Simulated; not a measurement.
# Polarisability and absorbance of two-dimensional SnS2 (model structure), part 2 of 2

Aim: how much light one layer of SnS2 (model structure) absorbs, and at which energies. The cell was made here by substitution or stacking, whether or not such a phase is known.

DFT, PBE, plane-wave PAW, default files, scalar-relativistic, independent-particle optical response without local fields.

So far: The starting structure; Relaxation.

## 3. Ground state and bands

First the ground state: is it a metal or has it a gap?

This step: DFT, PBE, plane-wave PAW, default files, scalar-relativistic, ground state.

The cell differs from the one that the last finished run ended in (c 29.711 → 18.080 Å).

input.yaml

```yaml
crystal:
  lattice:
    - [3.7841893865, 0.0, 0.0]
    - [0.0, 3.7841893865, 0.0]
    - [0.0, 0.0, 18.08]
  atoms:
    - { symbol: Sn, position: [0.0, 0.5, 0.5] }
    - { symbol: S, position: [0.0, 0.0, 0.5850997521] }
    - { symbol: S, position: [0.5, 0.5, 0.4149002479] }
kpoints:
  mp_grid: { grid: [6, 6, 1] }
  band_path:
    path: [[0.5, 0.5, 0.0], [0.0, 0.0, 0.0], [0.0, 0.5, 0.0], [0.5, 0.5, 0.0]]
    npoints: 20
scf:
  occupations: { method: fermi_dirac, width: 0.05 }
  n_extra_bands: 7
hamiltonian:
  xc: pbe
  pseudopotentials: { kind: paw }
output:
  forces: true
  stress: true
  populations: true
  write_bands: true
  write_density: true
  write_potential: true
  elf: true
  volumetric_format: npy
```

Started as:

```
$ dft run input.yaml --threads 4 --pin off --max-ram 8192MiB --backend cpu --events-out ev --progress --plain --runs-dir out
```

Numbers of over 12 decimals in the logs are rounded to 6 here.

What it wrote:

```text
[...]
Crystal: 3 atoms, lattice volume = 258.907 Å³
Basis set: ecut = 420 eV, 5013 PW (Γ), exchange–correlation on 54×54×250 points (8 copies of the dense FFT grid, shifted against one another)
Bands: 20, of which v1, the nominal top of the filled ones, is band 13 counted from 1 (12 counted from 0)
Symmetry: 8 space group operations
[...]
k-points: 10 of 36
[...]
SCF iter   1: F=—  HF=-7829.224053 eV  |F-HF|=—  |Δ(HF+E_count)|=         —  Δρ=7.40e-4  dr2=2.91e-3  ethr=1.77e-3  ⟨swp⟩=8.4  Hψ=1367  notcnv=0  defer=3
[...]
SCF iter   6: F=-7829.225302 eV  HF=-7829.225302 eV  |F-HF|=3.74e-8  |Δ(HF+E_count)|=   1.86e-6  Δρ=4.23e-6  dr2=7.21e-8  ethr=3.85e-10  ⟨swp⟩=15.7  Hψ=1788  notcnv=0
SCF 1 converged in 6 iterations: F = -7829.225302 eV  dr2 = 7.21e-8
[...]
NSCF: frozen V_eff on 61 k-points
WARN: The output density's exchange-correlation potential varies sharply where the density is thin. Do not read a vacuum level from v_tot or v_xc, or from such a field of the output density. On a cell that repeats whose density bears no net charge and no dipole along the vacuum's axis use v_es (v_loc + v_h of the components); under efield.dipole_correction with no amplitude use v_es + v_field, which holds any externa [...]
SCF converged after 6 iterations
Free energy (F): -7829.225302 eV
[...]
Internal energy: -7829.225302 eV  (E = F + TS)
E sigma→0 (E₀):  -7829.225302 eV
Entropy (-TS):   -0.000000 eV (-0.000 meV/atom)
Fermi energy:    -1.955204 eV
[...]
--- Forces (eV/Å), atoms counted from 1 ---
  atom   1  Sn    -0.00000000     0.00000000     0.00000000
  atom   2  S     -0.00000000     0.00000000     0.00386736
  atom   3  S     -0.00000000     0.00000000    -0.00386736
  max |Σ_I F_I| component: 2.12e-27 eV/Å
--- Stress (GPa, compression-positive) ---
        0.019937       0.000000      -0.000000
        0.000000       0.019937       0.000000
       -0.000000       0.000000       0.007039
  P = ⅓ Tr σ = 0.0156 GPa (0.156 kbar)
--- Band table (eV; the first three rows and the last of 10) ---
  k-point 0: bands = [... 9 lower, -5.0698, -4.2298, -2.9678, -2.9678, -1.2681, -0.2372, 2.8103, 3.1151, ... 3 higher]
  k-point 1: bands = [... 9 lower, -4.9791, -4.3270, -3.4319, -2.9062, -0.9279, 0.7510, 2.2680, 3.1824, ... 3 higher]
  k-point 2: bands = [... 9 lower, -4.8197, -4.7877, -3.8756, -2.7712, -0.8456, 1.6948, 2.2989, 2.8510, ... 3 higher]
  k-point 9: bands = [... 9 lower, -5.2647, -5.2647, -4.6664, -3.9352, -0.3290, 0.7942, 0.7942, 4.1079, ... 3 higher]
--- Löwdin populations: 3 sites ---
  site symbol       q [e]
     0     Sn     13.1352
     1      S      6.3545
     2      S      6.3545
  spilling = 0.005996 (of n_electrons = 26.000000)
```

Run time: 3.8 s. Hardware: 4 threads of Arm Neoverse V2, shared host; peak memory 0.54 GiB; 14 s of CPU time.

The column dr2 measures how far the density is from self-consistency, as an energy; F and HF (Harris–Foulkes) agree once it is small.

This step gave:

* free energy: -7829.2253 eV
* Fermi energy: -1.955 eV
* gap by band count: 1.428 eV
* electrons: 26
* symmetry operations: 8
* gap on the path: 1.428 eV
* least direct gap on the path: 1.700 eV

There is a gap, 1.43 eV on the path, so no carriers' term is needed.

The electronic bands at the labelled points (eV, zero at the Fermi level; v1 is the highest filled band, c1 the lowest empty one):

| point | v4 | v3 | v2 | v1 | c1 | c2 | c3 | c4 |
| --- | --- | --- | --- | --- | --- | --- | --- | --- |
| M | -3.31 | -3.31 | -2.71 | -1.98 | 1.63 | 2.75 | 2.75 | 6.06 |
| halfway | -3.68 | -2.76 | -1.93 | -1.47 | 2.05 | 3.69 | 3.71 | 5.17 |
| Γ | -3.12 | -2.27 | -1.01 | -1.01 | 0.69 | 1.72 | 4.76 | 5.07 |
| halfway | -2.93 | -2.60 | -1.74 | -0.89 | 1.11 | 3.43 | 4.00 | 4.99 |
| X | -3.09 | -2.73 | -2.12 | -0.74 | 1.05 | 4.08 | 4.17 | 4.59 |
| halfway | -3.88 | -3.01 | -2.23 | -1.54 | 1.83 | 3.21 | 3.56 | 5.97 |
| M | -3.31 | -3.31 | -2.71 | -1.98 | 1.63 | 2.75 | 2.75 | 6.06 |

ELF in the ca plane at fractional y = 0.500, with atoms of Sn and S within 0.2 Å of it. It is the smooth field of the valence electrons, not physical close to the nuclei.

Ten even steps from '0' (0.00) to '9' (0.90), each cell a mean:
```
00000000000000000123200122000000000000000000
00000000000000135666322321000000000000000000
00000000000001478888743210000000000000000000
00000000000002689736863100000000000000000000
00000000000002699604763100000000000000000000
00000000000002589868853210000000000000000000
00000000000001257888533221000000000000000000
00000000000000012344211221000000000000000000
00000000000000000012200122000000000000000000
```
Atoms in or near the plane, at fractional coordinates: Sn at (0.50, 0.00), S at (0.41, 0.50).

Valence density in the ca plane at fractional y = 0.500, with atoms of Sn and S within 0.2 Å of it. It is the smooth field of the valence electrons, not physical close to the nuclei.

Values in units of 1e0 e/Å³, 5 rows by 16 columns, each cell a mean:
```
0.0 0.0 0.0 0.0 0.0 0.0 0.2 2.1 3.1 0.1 0.0 0.0 0.0 0.0 0.0 0.0
0.0 0.0 0.0 0.0 0.0 0.1 0.7 0.6 0.2 0.0 0.0 0.0 0.0 0.0 0.0 0.0
0.0 0.0 0.0 0.0 0.0 0.2 0.8 0.6 0.1 0.0 0.0 0.0 0.0 0.0 0.0 0.0
0.0 0.0 0.0 0.0 0.0 0.1 0.6 0.6 0.4 0.0 0.0 0.0 0.0 0.0 0.0 0.0
0.0 0.0 0.0 0.0 0.0 0.0 0.1 3.1 4.8 0.1 0.0 0.0 0.0 0.0 0.0 0.0
```
Atoms in or near the plane, at fractional coordinates: Sn at (0.50, 0.00), S at (0.41, 0.50).

## 4. Spectrum

The spectrum is a sum over vertical transitions between filled and empty bands at the fixed density, so many empty bands are needed.

This step: DFT, PBE, plane-wave PAW, default files, scalar-relativistic, independent-particle optical response without local fields.

input.yaml, the sections that differ from step 3:

```yaml
kpoints:
  mp_grid: { grid: [6, 6, 1] }
scf:
  occupations: { method: fixed }
output:
  optics:
    e_range: [0, 15]
    de: 0.05
    sigma: 0.1
    nscf_kmesh: { grid: [16, 16, 1] }
    bands: { spectra_wanted_up_to: 15 }
# crystal, hamiltonian: as in step 3
```

What it wrote:

```text
[...]
Crystal: 3 atoms, lattice volume = 258.907 Å³
Basis set: ecut = 420 eV, 5013 PW (Γ)
Bands: 17, of which v1, the nominal top of the filled ones, is band 13 counted from 1 (12 counted from 0)
Symmetry: 8 space group operations
[...]
k-points: 10 of 36
[...]
SCF iter   1: F=—  HF=-7829.224218 eV  |F-HF|=—  |Δ(HF+E_count)|=         —  Δρ=7.23e-4  dr2=2.48e-3  ethr=1.77e-3  ⟨swp⟩=5.5  Hψ=886  notcnv=0  defer=13
[...]
SCF iter   9: F=-7829.225365 eV  HF=-7829.225365 eV  |F-HF|=3.64e-12  |Δ(HF+E_count)|=  4.00e-11  Δρ=1.39e-8  dr2=4.43e-13  ethr=1.00e-12  ⟨swp⟩=7.0  Hψ=804  notcnv=0
SCF 1 converged in 9 iterations: F = -7829.225365 eV  dr2 = 4.43e-13
[...]
output.optics: what the bands over the 61 summed would add to eps1, eps2 and the energy-loss function is held between a lower and an upper bound (7 Lanczos steps). eps1, eps2 and their loss function (loss_summed_bands) are given on every row as the summed bands alone make them. Along an axis, on a row where the two bounds hold the loss function to about 1 % of the greater of itself and 0.5 % of |1/eps|, its cell (loss_completed) is given, with the completed eps1 and eps2 that it is formed of (a cell that is left empty reads nan in the table and null in the record). The two bounds hold it so along every axis on all 301 rows up to 15.000 eV. [rest of the remark cut]
SCF converged after 9 iterations
Free energy (F): -7829.225365 eV
[...]
Internal energy: -7829.225365 eV  (E = F + TS)
E sigma→0 (E₀):  -7829.225365 eV
Fermi energy:    -2.696598 eV
[...]
--- Band table (eV; the first three rows and the last of 10) ---
  k-point 0: bands = [... 9 lower, -5.0701, -4.2301, -2.9681, -2.9681, -1.2683, -0.2374, 2.8088, 3.1181]
  k-point 1: bands = [... 9 lower, -4.9794, -4.3273, -3.4322, -2.9065, -0.9281, 0.7509, 2.2682, 3.1822]
  k-point 2: bands = [... 9 lower, -4.8199, -4.7880, -3.8758, -2.7715, -0.8459, 1.6947, 2.2988, 2.8509]
  k-point 9: bands = [... 9 lower, -5.2650, -5.2650, -4.6667, -3.9354, -0.3292, 0.7941, 0.7941, 4.1077]
```

The job ended after 37 s (4 threads; peak memory 1.1 GiB; 2.4 min of CPU time).

Numbers from this step:

```
static polarisability along x                         : 2.514 Å
onset (0.5 % absorbance, or the direct gap if higher) : 1.705 eV
strongest absorbance peak                             : 4.907 eV
peak absorbance                                       : 17.82 %
least direct gap on the mesh                          : 1.700 eV
bands summed                                          : 61
spectra valid up to                                   : 19.95 eV
program's estimate of the k-sum error in Im epsilon   : 0.09 %
electrons in the f-sum                                : 15.98
```

The absorbance of the free sheet, E ∥ x or y has structure finer than the step of the table below, so its rows give means over 0.5 eV, whole bins alone (the curve runs from 0 to 15 eV). Peaks (eV: height): 4.05: 16.1, 4.90: 17.8, 5.60: 12.5, 6.60: 14.0, 7.95: 14.5, 9.20: 11.8, 10.90: 10.5.

Table of absorbance of the free sheet, E ∥ x or y by photon energy; means over each step:

| photon energy (eV) | absorbance of the free sheet, E ∥ x or y (%) |
| --- | --- |
| 1.0 | 0 |
| 1.5 | 0.116 |
| 2.0 | 1.25 |
| 2.5 | 0.411 |
| 3.0 | 0.674 |
| 3.5 | 1.34 |
| 4.0 | 12.3 |
| 4.5 | 7.36 |
| 5.0 | 13.4 |
| 5.5 | 11.3 |
| 6.0 | 5.89 |
| 6.5 | 11.2 |
| 7.0 | 10.1 |
| 7.5 | 11.2 |
| 8.0 | 12.9 |
| 8.5 | 8.90 |
| 9.0 | 9.44 |
| 9.5 | 7.86 |
| 10.0 | 5.99 |
| 10.5 | 6.73 |
| 11.0 | 9.32 |
| 11.5 | 6.06 |
| 12.0 | 3.88 |
| 12.5 | 2.98 |
| 13.0 | 2.94 |
| 13.5 | 3.05 |
| 14.0 | 3.03 |
| 14.5 | 2.69 |

The Im polarisability per area, E ∥ x or y has structure finer than the step of the table below, so its rows give means over 0.5 eV, whole bins alone (the curve runs from 0 to 15 eV). Peaks (eV: height): 2.00: 1.40, 4.05: 7.51, 4.90: 7.03, 5.60: 4.02, 6.60: 3.90, 7.95: 3.39.

Table of Im polarisability per area, E ∥ x or y by photon energy; means over each step:

| photon energy (eV) | Im polarisability per area, E ∥ x or y (Å) |
| --- | --- |
| 1.0 | 0 |
| 1.5 | 0.108 |
| 2.0 | 1.00 |
| 2.5 | 0.264 |
| 3.0 | 0.349 |
| 3.5 | 0.607 |
| 4.0 | 5.61 |
| 4.5 | 2.80 |
| 5.0 | 4.99 |
| 5.5 | 3.66 |
| 6.0 | 1.65 |
| 6.5 | 3.06 |
| 7.0 | 2.52 |
| 7.5 | 2.64 |
| 8.0 | 2.93 |
| 8.5 | 1.82 |
| 9.0 | 1.83 |
| 9.5 | 1.43 |
| 10.0 | 1.00 |
| 10.5 | 1.08 |
| 11.0 | 1.48 |
| 11.5 | 0.887 |
| 12.0 | 0.530 |
| 12.5 | 0.386 |
| 13.0 | 0.366 |
| 13.5 | 0.366 |
| 14.0 | 0.351 |
| 14.5 | 0.300 |

The Re polarisability per area, E ∥ x or y by photon energy:

| photon energy (eV) | Re polarisability per area, E ∥ x or y (Å) |
| --- | --- |
| 0.0 | 2.51 |
| 0.5 | 2.55 |
| 1.0 | 2.67 |
| 1.5 | 3.06 |
| 2.0 | 2.70 |
| 2.5 | 2.70 |
| 3.0 | 3.58 |
| 3.5 | 4.65 |
| 4.0 | 4.87 |
| 4.5 | 1.86 |
| 5.0 | -0.788 |
| 5.5 | 0.203 |
| 6.0 | -0.0324 |
| 6.5 | 1.24 |
| 7.0 | 0.179 |
| 7.5 | 0.124 |
| 8.0 | -0.813 |
| 8.5 | -1.33 |
| 9.0 | -0.359 |
| 9.5 | -1.40 |
| 10.0 | -1.05 |
| 10.5 | -0.519 |
| 11.0 | -1.18 |
| 11.5 | -1.33 |
| 12.0 | -1.13 |
| 12.5 | -0.861 |
| 13.0 | -0.677 |
| 13.5 | -0.665 |
| 14.0 | -0.627 |
| 14.5 | -0.545 |
| 15.0 | -0.554 |

## 5. Static response with local fields

Perturbation theory gives the static response with local fields and the functional's kernel, and it needs no empty bands.

This step: DFT, PBE, plane-wave PAW, default files, scalar-relativistic, static field response by perturbation theory with local fields.

input.yaml, the sections that differ from step 4:

```yaml
crystal:
  lattice:
    - [3.7841893865, 0.0, 0.0]
    - [0.0, 3.7841893865, 0.0]
    - [0.0, 0.0, 18.08]
  atoms:
    - { symbol: Sn, position: [0.0, 0.5, 0.5] }
    - { symbol: S, position: [0.0, 0.0, 0.5850997521] }
    - { symbol: S, position: [0.5, 0.5, 0.4149002479] }
  periodic: [true, true, false]
dielectric: {}
# kpoints, scf, hamiltonian: as in step 4
# output: removed
```

What it wrote:

```text
[...]
Warning: crystal.symmetry: narrowed to the stabiliser of the run's FFT grids — unitary ops 8 → 4. A dielectric: run reduces its k-points by its symmetry operations and, unless it solves one direction alone, fills in the field directions that it does not solve by them, which is exact only for operations that map its FFT grids onto themselves: under any other, a row that it fills in would bear another direction's share of the grids' error, or an atom's Born charges a like atom's. Excluded: 4 operations. The run can therefore solve more perturbations, solve them on more k-points, or both, and cost more. [rest of the remark cut]
[...]
Crystal: 3 atoms, lattice volume = 428.950 Å³
Basis set: ecut = 420 eV, 8317 PW (Γ), exchange–correlation on 54×54×432 points (8 copies of the dense FFT grid, shifted against one another)
Bands: 17, of which v1, the nominal top of the filled ones, is band 13 counted from 1 (12 counted from 0)
Symmetry: 8 space group operations
k-points: 20 of 36 (irreducible under 1 space group operation, time reversal used)
[...]
SCF iter   1: F=—  HF=-7829.223278 eV  |F-HF|=—  |Δ(HF+E_count)|=         —  Δρ=5.45e-4  dr2=2.51e-3  ethr=1.77e-3  ⟨swp⟩=7.8  Hψ=2082  notcnv=0  defer=35
[...]
SCF iter   8: F=-7829.225305 eV  HF=-7829.225305 eV  |F-HF|=3.00e-11  |Δ(HF+E_count)|=   3.10e-9  Δρ=1.30e-7  dr2=6.65e-11  ethr=1.00e-12  ⟨swp⟩=14.9  Hψ=2285  notcnv=0
SCF 1 converged in 8 iterations: F = -7829.225305 eV  dr2 = 6.65e-11
[...]
DFPT response loops at Γ: preconditioner auto → none (the input reference at scf.mixing.eps_inf says where Resta's filter doesn't serve); β = 0.50; Broyden in place of MSR1
── the response to a field inside a basis, on 10×10×1 k-points: an SCF that follows is theirs, and a resumed run solves both again ──
Bands: 14, of which v1, the nominal top of the filled ones, is band 13 counted from 1 (12 counted from 0)
k-points: 25 of 100 (irreducible under 4 space group operations)
[...]
Eigensolver: Dense (25 Hₖ)
SCF iter   1: F=—  HF=-7829.225827 eV  |F-HF|=—  |Δ(HF+E_count)|=         —  Δρ=6.76e-5  dr2=1.40e-5  ethr=1.00e-1
[...]
SCF iter   4: F=-7829.225828 eV  HF=-7829.225828 eV  |F-HF|=3.77e-9  |Δ(HF+E_count)|=   4.20e-8  Δρ=1.56e-6  dr2=8.36e-9  ethr=1.90e-9
SCF 1 converged in 4 iterations: F = -7829.225828 eV  dr2 = 8.36e-9
[...]
SCF converged after 8 iterations
Free energy (F): -7829.225305 eV
[...]
Internal energy: -7829.225305 eV  (E = F + TS)
E sigma→0 (E₀):  -7829.225305 eV
Fermi energy:    -6.115679 eV
[...]
--- Band table (eV; the first three rows and the last of 20) ---
  k-point 0: bands = [... 9 lower, -8.4891, -7.6492, -6.3872, -6.3872, -4.6875, -3.6565, -0.5895, -0.3662]
  k-point 1: bands = [... 9 lower, -8.3985, -7.7464, -6.8513, -6.3256, -4.3472, -2.6683, -1.1518, -0.2369]
  k-point 2: bands = [... 9 lower, -8.2390, -8.2071, -7.2949, -6.1906, -4.2649, -1.7245, -1.1204, -0.5682]
  k-point 19: bands = [... 9 lower, -8.6841, -8.6841, -8.0858, -7.3545, -3.7483, -2.6251, -2.6251, 0.6886]
--- Dielectric response (ions clamped): 3 representative field directions + reference, inside a basis on a mesh of 100 k-points (Σ response iterations 15) ---
  ε∞ (high-frequency dielectric tensor):
        1.940545     0.000000     0.000000
        0.000000     1.940545     0.000000
        0.000000     0.000000     1.154247
  α∞ (the layer's polarisability for a field applied outside it; Å, Gaussian; ε∞ is over the cell's 29.954 Å):
        2.241974     0.000000     0.000000
        0.000000     2.241974     0.000000
        0.000000     0.000000     0.367677
  Born effective charges Z* (e; rows j = field, columns β = displacement):
    site 0:
         3.70470    0.00000   -0.00000
         0.00000    3.70470    0.00000
        -0.00000    0.00000    0.35200
    site 1:
        -0.93085    0.00000    0.00000
         0.00000   -2.77385    0.00000
        -0.00000    0.00000   -0.17600
    site 2:
        -2.77385    0.00000    0.00000
         0.00000   -0.93085    0.00000
         0.00000    0.00000   -0.17600
  Z* charge neutrality: 4.626e-3 e pre-enforcement
  solved inside a basis spanned on kpoints, on 10×10×1 k-points, its susceptibility summed on 14×14×2: ε∞ is read to err by 4.3e-3, Z* by 3.4e-2 e (field_mesh: kpoints solves on kpoints); Z* is corrected for what the basis lacks
```

Run time: 37 s. Hardware: 4 threads; peak memory 1.2 GiB; 2.3 min of CPU time.

Numbers from this step:

* static polarisability along x: 2.242 Å

Polarisability per area with local fields (Å):

```
2.24 0.00 0.00
0.00 2.24 0.00
0.00 0.00 0.37
```

Diagonal elements. Born, by row:

| atom | Z*xx (e) | Z*yy (e) | Z*zz (e) |
| --- | --- | --- | --- |
| Sn1 | 3.705 | 3.705 | 0.352 |
| S2 | -0.931 | -2.774 | -0.176 |
| S3 | -2.774 | -0.931 | -0.176 |

The principal values of the polarisability per area with local fields are 0.37, 2.24 and 2.24 Å.

## 6. What came out

| Item | Value |
| --- | --- |
| gap on the path | 1.43 eV |
| least direct gap on the path | 1.70 eV |
| static polarisability along x | 2.51 Å |
| onset (0.5 % absorbance, or the direct gap if higher) | 1.70 eV |
| strongest absorbance peak | 4.91 eV |
| peak absorbance | 17.8 % |
| static polarisability along x (static response with local fields) | 2.24 Å |

In words: At this level (PBE, independent particles) the SnS2 sheet has a static in-plane polarisability of 2.51 Å (2.24 Å with local fields) and absorbs 0.7 % of green light at normal incidence. The gap is indirect (1.43 eV), so absorption without phonons can begin only at the direct gap of 1.70 eV. In the base run the highest peak of the absorbance is 17.8 % of normally incident light, at 4.91 eV (E ∥ x, up to 15 eV). With local fields and the functional's kernel the static response is 2.24 against 2.51 for independent particles (-11 %). In the base spectrum excitons and phonon-assisted transitions are missing, and so are local fields; PBE gaps are as a rule too small, which pulls the onset down and the polarisability up. In the base run ε includes the program's bounded estimate of what the bands above those summed add. Spin-orbit coupling is left out although heavy atoms are present. In the base run the cell is 18.1 Å high, and the in-plane polarisability is (ε − 1) times that height over 4π; a run in another cell uses its own height.

[Logs are printed without paths, hosts, clocks, repeated set-up lines and the standing remarks that a program may print on its own settings, such as how far it seeks lower states.]

[Hosts, paths, dates, database ids (printed as entryN), source tags and the programs' standing remarks are cut or masked in the printed files.]
